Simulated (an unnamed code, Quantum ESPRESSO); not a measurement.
# CsH (Pm-3m): potentials for phonons

Wanted: the same phonon run on CsH (Pm-3m) at several levels.

Calculated with Quantum ESPRESSO 7.5; DFT LDA, scalar-relativistic, plane waves, PseudoDojo norm-conserving pseudopotentials.

Most raw output is cut from this account.

### 1. Starting point

It takes space group Pm-3m (No. 221, cubic). Conventional cell: a = 3.818 Å, b = 3.818 Å, c = 3.818 Å, α = 90.00°, β = 90.00°, γ = 90.00°. Nearest to Cs lie 8 H at 3.31 Å. H has 8 Cs at 3.31 Å nearest. Farther neighbours are not listed.

### 2. A first look

Before anything dear is run, a loose run with smearing shows whether this is a metal and how far the cell is from rest.

File probe.in:

```
 &control
    calculation='scf',
    prefix='x',
    outdir='./tmp',
    pseudo_dir='./pseudo',
    tprnfor=.true.,
    tstress=.true.,
    verbosity='high',
 /
 &system
    ibrav=0,
    nat=2,
    ntyp=2,
    ecutwfc=74.0,
    occupations='smearing',
    smearing='gaussian',
    degauss=0.01,
 /
 &electrons
    conv_thr=1.0d-07,
    mixing_beta=0.7,
    electron_maxstep=100,
 /
ATOMIC_SPECIES
 Cs    132.9055  Cs.upf
 H       1.0080  H.upf
CELL_PARAMETERS angstrom
     3.818408540    0.000000000    0.000000000
     0.000000000    3.818408540    0.000000000
     0.000000000    0.000000000    3.818408540
ATOMIC_POSITIONS crystal
 Cs     0.000000000   0.000000000   0.000000000
 H      0.500000000   0.500000000   0.500000000
K_POINTS automatic
 6 6 6 0 0 0
```

On the command line:

```sh
OMP_NUM_THREADS=1 mpirun -n 2 pw.x -nk 2 -in probe.in > probe.out
```

Read from the output:

```
volume per atom   : 27.84 Å³
pressure          : -1.953 GPa
gap on the k-mesh : 2.298 eV
```

A gap of 2.3 eV opens on this mesh, so the crystal is taken as an insulator; the start stands at -2.0 GPa.

### 3. Relaxing the cell and atoms

The harmonic expansion starts where the forces on the atoms vanish, and stress shifts the frequencies, so cell and atoms are relaxed with tight thresholds.

File relax.in:

```
 &control
    calculation='vc-relax',
    prefix='x',
    outdir='./tmp',
    pseudo_dir='./pseudo',
    tprnfor=.true.,
    tstress=.true.,
    forc_conv_thr=2.0d-05,
    etot_conv_thr=1.0d-07,
    nstep=40,
 /
 &system
    ibrav=0,
    nat=2,
    ntyp=2,
    ecutwfc=74.0,
    occupations='fixed',
    nbnd=7,
 /
 &electrons
    conv_thr=1.0d-11,
    mixing_beta=0.7,
    electron_maxstep=100,
 /
 &ions
 /
 &cell
    press_conv_thr=0.1,
 /
ATOMIC_SPECIES
 Cs    132.9055  Cs.upf
 H       1.0080  H.upf
CELL_PARAMETERS angstrom
     3.818408540    0.000000000    0.000000000
     0.000000000    3.818408540    0.000000000
     0.000000000    0.000000000    3.818408540
ATOMIC_POSITIONS crystal
 Cs     0.000000000   0.000000000   0.000000000
 H      0.500000000   0.500000000   0.500000000
K_POINTS automatic
 6 6 6 0 0 0
```

On the command line:

```sh
OMP_NUM_THREADS=1 mpirun -n 2 pw.x -nk 2 -in relax.in > relax.out
```

Relaxation path:

```csv
step,energy less that of the first step (eV),largest force (eV/Å),pressure (GPa),volume (Å³)
1,0.0000,0.0000,-1.96,55.67
2,-0.0066,0.0000,-1.87,55.12
3,-0.0159,0.0000,-1.72,54.29
4,-0.0281,0.0000,-1.48,53.07
5,-0.0423,0.0000,-1.04,51.27
6,-0.0529,0.0000,-0.21,48.65
7,-0.0533,0.0000,0.03,48.02
8,-0.0533,0.0000,0.00,48.09
9,-0.0533,0.0000,0.00,48.09
10,-0.0532,0.0000,-0.01,48.09
```

```csv
"conventional cell, symmetrised",before,after,change
a (Å),3.818,3.637,-4.8 %
b (Å),3.818,3.637,-4.8 %
c (Å),3.818,3.637,-4.8 %
volume (Å³/atom),27.84,24.05,-13.6 %
```

Final coordinates:

```
Cs H
1.0
     3.63655    0.00000    0.00000
     0.00000    3.63655    0.00000
     0.00000    0.00000    3.63655
Cs H
1 1
Cartesian
  0.0000 0.0000 0.0000
  1.8183 1.8183 1.8183
```

The last row of the table of steps is pw.x's closing run on a basis chosen anew for the final cell, so its energy can jump.

Numbers from this step:

```
volume per atom   : 24.05 Å³
pressure          : -0.006000 GPa
gap on the k-mesh : 2.420 eV
```

The volume changes by -13.6 % from the cell with which this run began.

### 4. Ground state

Perturbation theory inherits every error of the wavefunctions, so the threshold is set near the limit of the arithmetic. With a gap, occupations are fixed, which also allows the response to an electric field.

File scf.in:

```
 &control
    calculation='scf',
    prefix='x',
    outdir='./tmp',
    pseudo_dir='./pseudo',
    tprnfor=.true.,
    tstress=.true.,
 /
 &system
    ibrav=0,
    nat=2,
    ntyp=2,
    ecutwfc=74.0,
    occupations='fixed',
    nbnd=7,
 /
 &electrons
    conv_thr=1.0d-12,
    mixing_beta=0.7,
    electron_maxstep=100,
 /
ATOMIC_SPECIES
 Cs    132.9055  Cs.upf
 H       1.0080  H.upf
CELL_PARAMETERS angstrom
     3.636554869    0.000000000    0.000000000
     0.000000000    3.636554869    0.000000000
     0.000000000    0.000000000    3.636554869
ATOMIC_POSITIONS crystal
 Cs     0.000000000   0.000000000   0.000000000
 H      0.500000000   0.500000000   0.500000000
K_POINTS automatic
 6 6 6 0 0 0
```

On the command line:

```sh
OMP_NUM_THREADS=1 mpirun -n 2 pw.x -nk 2 -in scf.in > scf.out
```

The cell stands at -0.0060 GPa, close enough for phonons.

### 5. Zone-centre response

At q = 0 one unit cell holds all displacements; symmetry groups them into irreducible representations that are solved one by one. The response to a field gives ε∞ and the Born charges, which polar modes need.

File ph.in:

```
phonons
 &inputph
    prefix='x',
    outdir='./tmp',
    fildyn='g.dyn',
    tr2_ph=1.0d-18,
    epsil=.true.,
 /
0.000000000 0.000000000 0.000000000
```

On the command line:

```sh
OMP_NUM_THREADS=1 mpirun -n 2 ph.x -nk 2 -in ph.in > ph.out
```

Numbers from this step:

- miss of the charge sum rule: 0.004840 e
- largest acoustic frequency at the zone centre before the sum rule: 0.41 cm⁻¹
- highest optical zone-centre mode (no LO-TO term): 415.7 cm⁻¹
- lowest optical zone-centre mode: 415.7 cm⁻¹
- mean high-frequency dielectric constant: 4.252
- largest Born charge in size (third of the trace): 1.176 e

Optical modes; normalised displacements of the dynamical-matrix file. The modes at Γ (shares of kinetic energy by element, %):

```csv
mode,frequency (cm⁻¹),symmetry,Cs %,H %
1,415.7,T1u,1,99
2,415.7,T1u,1,99
3,415.7,T1u,1,99
```

Displacements in mode 2 (415.7 cm⁻¹), the largest set to 1:
```
Cs1  0.00  0.00 -0.01
H2   0.00  0.00  1.00
```

Born charge (rows field, columns displacement), before the sum rule (e), principal values of the symmetric part by kind of site:

```csv
atom,atoms with these values,low,middle,high,mean
Cs1,1,1.17,1.17,1.17,1.17
H2,1,-1.18,-1.18,-1.18,-1.18
```

In full for H2:

```
-1.18  0.00  0.00
 0.00 -1.18  0.00
 0.00  0.00 -1.18
```

High-frequency dielectric tensor:

```
4.25 0.00 0.00
0.00 4.25 0.00
0.00 0.00 4.25
```

The acoustic modes at Γ come out as far as 0.4 cm⁻¹ from zero, where they should vanish, a small numerical error; the Born charges miss their sum rule by 0.0048 e, which is good.

### 6. Zone-centre analysis

A rigid shift of the crystal must cost nothing, but grids and finite bases break this; the acoustic sum rule is imposed before the matrix is diagonalised again. With Born charges the intensities follow, and the static dielectric tensor.

File dynmat.in:

```
 &input
    fildyn='g.dyn',
    asr='simple',
    lperm=.true.,
 /
```

On the command line:

```sh
dynmat.x -in dynmat.in > dynmat.out
```

Numbers from this step:

```
highest optical zone-centre mode (no LO-TO term) : 415.6 cm⁻¹
lowest optical zone-centre mode                  : 415.6 cm⁻¹
mean static dielectric constant                  : 12.40
```

Zone-centre frequencies as printed; negative means imaginary. Modes:

```csv
mode,frequency (cm⁻¹)
1,0
2,0
3,0
4,415.6
5,415.6
6,415.6
```

Degenerate modes summed, no LO-TO term. Lines of the infrared spectrum (strongest = 100):

```csv
position (cm⁻¹),lines merged,label,"IR intensity, relative"
416,3,T1u,100
```

Static dielectric tensor (ions relaxed, fixed cell):

```
12.40  0.00  0.00
 0.00 12.40  0.00
 0.00  0.00 12.40
```

The rule moves no optical mode by more than 0.1 cm⁻¹.

### 7. The LO-TO splitting (1 0 0)

A longitudinal polar mode sets up a macroscopic field that stiffens it; the term hangs on the direction from which q goes to zero.

File dynmat.in:

```
 &input
    fildyn='g.dyn',
    asr='simple',
    q(1)=1.0,
    q(2)=0.0,
    q(3)=0.0,
 /
```

On the command line:

```sh
dynmat.x -in dynmat.in > dynmat.out
```

Numbers from this step:

```
highest mode moved by the LO-TO term : 710.0 cm⁻¹
```

Zone-centre frequencies as printed; negative means imaginary. Modes:

```csv
mode,frequency (cm⁻¹)
1,0
2,0
3,0
4,415.6
5,415.6
6,710
```

The field moves one mode, from 416 to 710 cm⁻¹; the others stay.

### 8. Relaxing the cell and atoms, LDA, GBRV ultrasoft

Each level has its own equilibrium cell, and frequencies belong to that cell.

The potential files change with the level, under the same file names as before.

This step: DFT LDA, scalar-relativistic, plane waves, GBRV ultrasoft pseudopotentials (Quantum ESPRESSO 7.5).

relax.in: that of step 3 with these lines changed.

```diff
@@ -15,3 +15,4 @@
     ntyp=2,
-    ecutwfc=74.0,
+    ecutwfc=40.0,
+    ecutrho=240.0,
     occupations='fixed',
@@ -33,5 +34,5 @@
 CELL_PARAMETERS angstrom
-     3.818408540    0.000000000    0.000000000
-     0.000000000    3.818408540    0.000000000
-     0.000000000    0.000000000    3.818408540
+     3.636554869    0.000000000    0.000000000
+     0.000000000    3.636554869    0.000000000
+     0.000000000    0.000000000    3.636554869
 ATOMIC_POSITIONS crystal
```

On the command line:

```sh
OMP_NUM_THREADS=1 mpirun -n 2 pw.x -nk 2 -in relax.in > relax.out
```

Step by step:

```csv
step,energy less that of the first step (eV),largest force (eV/Å),pressure (GPa),volume (Å³)
1,0.0000,0.0000,-0.10,48.09
2,0.0000,0.0000,-0.09,48.07
3,0.0000,0.0000,-0.08,48.03
4,-0.0001,0.0000,-0.06,47.97
5,-0.0001,0.0000,-0.02,47.89
6,-0.0001,0.0000,0.00,47.83
7,-0.0001,0.0000,0.00,47.83
8,-0.0001,0.0000,0.00,47.83
```

```csv
"conventional cell, symmetrised",before,after,change
a (Å),3.637,3.630,-0.2 %
b (Å),3.637,3.630,-0.2 %
c (Å),3.637,3.630,-0.2 %
volume (Å³/atom),24.05,23.92,-0.5 %
```

Final coordinates:

```xyz
2
Lattice="3.6300 0.0000 0.0000 0.0000 3.6300 0.0000 0.0000 0.0000 3.6300" Properties=species:S:1:pos:R:3 pbc="T T T"
Cs    0.0000    0.0000    0.0000
H     1.8150    1.8150    1.8150
```

This step gave:

| Item | Value |
| --- | --- |
| volume per atom | 23.92 Å³ |
| pressure | 0 GPa |
| gap on the k-mesh | 2.426 eV |

The volume changes by -0.5 % from the cell with which this run began.

### 9. Ground state, LDA, GBRV ultrasoft

scf.in: that of step 4 with these lines changed.

```diff
@@ -12,3 +12,4 @@
     ntyp=2,
-    ecutwfc=74.0,
+    ecutwfc=40.0,
+    ecutrho=240.0,
     occupations='fixed',
@@ -25,5 +26,5 @@
 CELL_PARAMETERS angstrom
-     3.636554869    0.000000000    0.000000000
-     0.000000000    3.636554869    0.000000000
-     0.000000000    0.000000000    3.636554869
+     3.630032735    0.000000000    0.000000000
+     0.000000000    3.630032735    0.000000000
+     0.000000000    0.000000000    3.630032735
 ATOMIC_POSITIONS crystal
```

On the command line:

```sh
OMP_NUM_THREADS=1 mpirun -n 2 pw.x -nk 2 -in scf.in > scf.out
```

### 10. Zone-centre response, LDA, GBRV ultrasoft

It starts from a fresh copy of the ground state of step 9.

ph.in is that of step 5.

On the command line:

```sh
OMP_NUM_THREADS=1 mpirun -n 2 ph.x -nk 2 -in ph.in > ph.out
```

Numbers from this step:

```yaml
miss_of_the_charge_sum_rule: 0.004760 e
largest_acoustic_frequency_at_the_zone_centre_before_the_sum_rule: -5.68 cm⁻¹
highest_optical_zone_centre_mode_no_lo_to_term: 419.8 cm⁻¹
lowest_optical_zone_centre_mode: 419.8 cm⁻¹
mean_high_frequency_dielectric_constant: 4.261
largest_born_charge_in_size_third_of_the_trace: 1.174 e
```

Optical modes; normalised displacements of the dynamical-matrix file. The modes at Γ (shares of kinetic energy by element, %):

```csv
mode,frequency (cm⁻¹),symmetry,Cs %,H %
1,419.8,T1u,1,99
2,419.8,T1u,1,99
3,419.8,T1u,1,99
```

The acoustic modes at Γ come out as far as 5.7 cm⁻¹ from zero, where they should vanish, a small numerical error; the Born charges miss their sum rule by 0.0048 e, which is good.

### 11. Zone-centre analysis, LDA, GBRV ultrasoft

File dynmat.in:

```
 &input
    fildyn='g.dyn',
    asr='simple',
    lperm=.true.,
 /
```

On the command line:

```sh
dynmat.x -in dynmat.in > dynmat.out
```

This step gave:

* mean static dielectric constant: 12.27

Zone-centre frequencies as printed; negative means imaginary. Modes:

```csv
mode,frequency (cm⁻¹)
1,0
2,0
3,0
4,419.8
5,419.8
6,419.8
```

With LDA and GBRV ultrasoft the highest optical mode lies at 420 cm⁻¹, +1.0 % from the first level, in a cell 0.5 % smaller.

### 12. All levels side by side

Simple sum rule. Levels:

```csv
functional,potentials,ecutwfc (Ry),volume (Å³/atom),pressure (GPa),gap (eV),mode 4 (cm⁻¹),mode 5 (cm⁻¹),mode 6 (cm⁻¹),mean ε∞
LDA,PseudoDojo norm-conserving,74,24.05,-0.01,2.42,415.6,415.6,415.6,4.252
LDA,GBRV ultrasoft,40,23.92,0,2.426,419.8,419.8,419.8,4.261
```

### 13. Cross-check with the unnamed code

A second program on the same cell, potentials, cutoff and meshes tests the implementation of the phonon response, not its convergence. Its field response is summed in its own way. Its k mesh is centred on Γ.

This step: DFT LDA, scalar-relativistic, plane waves, PseudoDojo norm-conserving pseudopotentials (unnamed code).

File input.yaml:

```yaml
crystal:
  lattice:
    - [3.636554869, 0.0, 0.0]
    - [0.0, 3.636554869, 0.0]
    - [0.0, 0.0, 3.636554869]
  atoms:
    - { symbol: Cs, position: [0.0, 0.0, 0.0] }
    - { symbol: H, position: [0.5, 0.5, 0.5] }
kpoints:
  mp_grid: { grid: [6, 6, 6] }
hamiltonian:
  xc: lda
  pseudopotentials: { kind: nc, accuracy: standard }
scf:
  occupations: { method: fixed }
output:
  eigenvalues: true
basis:
  ecutwfc: 1006.821
phonons:
  method: dfpt
  dielectric: true
  rigid_motions: translations
```

On the command line:

```sh
dft run input.yaml --threads 2 --pin off --max-ram 4096MiB --backend cpu --events-out ev --progress --plain --runs-dir out
```

Elapsed: 12 s, on 2 threads; peak memory 0.57 GiB; 17 s of CPU time.

Numbers from this step:

```yaml
gap_on_the_k_mesh: 2.420 eV
volume_per_atom: 24.05 Å³
sum_rule_residual_before_enforcement: 2.62e-5 eV/Å²
miss_of_the_charge_sum_rule: 7.59e-4 e
estimated_error_of_the_dielectric_tensor: 0.01626
estimated_error_of_the_born_charges: 0.009905 e
highest_optical_zone_centre_mode_no_lo_to_term: 415.7 cm⁻¹
lowest_optical_zone_centre_mode: 415.7 cm⁻¹
mean_high_frequency_dielectric_constant: 4.204
largest_born_charge_in_size_third_of_the_trace: 1.162 e
mean_static_dielectric_constant: 12.19
highest_mode_moved_by_the_lo_to_term: 707.9 cm⁻¹
```

Transverse modes. Infrared lines, with heights relative to the strongest:

```csv
position (cm⁻¹),label,"IR intensity ((D/Å)²/amu), degenerate modes summed, relative"
416,T1u,100
```

The log warns that the force constants on this k mesh are to be taken as unconverged.

### 14. The two compared: QE PseudoDojo and the unnamed code, PseudoDojo

Numbers from this step:

| Quantity | Value |
| --- | --- |
| root-mean-square difference | 0.04 cm⁻¹ |
| largest difference | 0.04 cm⁻¹ |

Frequencies side by side, by row:

```csv
q (reciprocal lattice),mode,QE PseudoDojo (cm⁻¹),"unnamed code, PseudoDojo (cm⁻¹)"
0 0 0,1,0,0
0 0 0,2,0,0
0 0 0,3,0,0
0 0 0,4,415.6,415.7
0 0 0,5,415.6,415.7
0 0 0,6,415.6,415.7
```

The two runs side by side. Further quantities:

```csv
quantity,QE PseudoDojo,"unnamed code, PseudoDojo"
mean ε∞,4.252,4.204
"largest Born charge in size (e; the first before, the second after the charge sum rule)",1.176,1.162
```

At the zone centre the largest difference (acoustic modes at Γ apart) is 0.010 % of the highest mode.

### 15. Summary of results

```json
{
  "space group after relaxation": "Pm-3m",
  "volume per atom": "24.0 Å³",
  "gap on the k-mesh": "2.42 eV",
  "highest optical zone-centre mode (no LO-TO term)": "415.6 cm⁻¹",
  "highest mode moved by the LO-TO term": "710.0 cm⁻¹",
  "mean high-frequency dielectric constant": "4.25",
  "largest Born charge in size (third of the trace)": "1.18 e",
  "mean static dielectric constant": "12.4",
  "imaginary optical modes at the zone centre, first level (no q mesh in this session)": "none",
  "highest listed optical mode, LDA with PseudoDojo NC": "415.6 cm⁻¹",
  "highest listed optical mode, LDA with GBRV ultrasoft": "419.8 cm⁻¹",
  "largest difference from the unnamed code, PseudoDojo": "0.04 cm⁻¹"
}
```

In words: Counted from their means, the levels span 0.5 % in volume and 1.0 % in the highest listed mode, with one functional throughout. At the LDA level the optical modes of CsH (Pm-3m) at the zone centre (no LO-TO term) lie at 416 cm⁻¹. Along the directions run, the highest mode that the macroscopic field moves lies at 710 cm⁻¹. Lattice motion raises the mean dielectric constant from 4.252 to 12.40. The Lyddane-Sachs-Teller relation holds: (ωLO/ωTO)² is 2.92 and ε₀/ε∞ is 2.92. QE PseudoDojo and the unnamed code, PseudoDojo agree to 0.04 cm⁻¹ (0.010 % of the highest mode compared) on all solved modes but the acoustic ones at Γ, without the LO-TO term. The highest LO mode, which hangs on the field response, is 710 against 708 cm⁻¹. These are harmonic frequencies at zero temperature: anharmonic shifts and linewidths and thermal expansion are left out. Spin-orbit coupling is left out, which can matter for the heavy elements here. The LDA runs differ in the fit of the correlation energy, Perdew-Zunger in some and Perdew-Wang in others. The unnamed code's log warns that force constants on this k mesh are to be taken as unconverged, an error that the frequencies of both programs share. The structure comes from a database and need not be the phase that is stable at ambient conditions.

[Host names and launcher messages were left out of these logs when they were recorded.]

[Logs are printed without paths, hosts, clocks, repeated set-up lines and the standing remarks that a program may print on its own settings, such as how far it seeks lower states.]

[Hosts, paths, dates, database ids (printed as entryN), source tags and the programs' standing remarks are cut or masked in the printed files.]
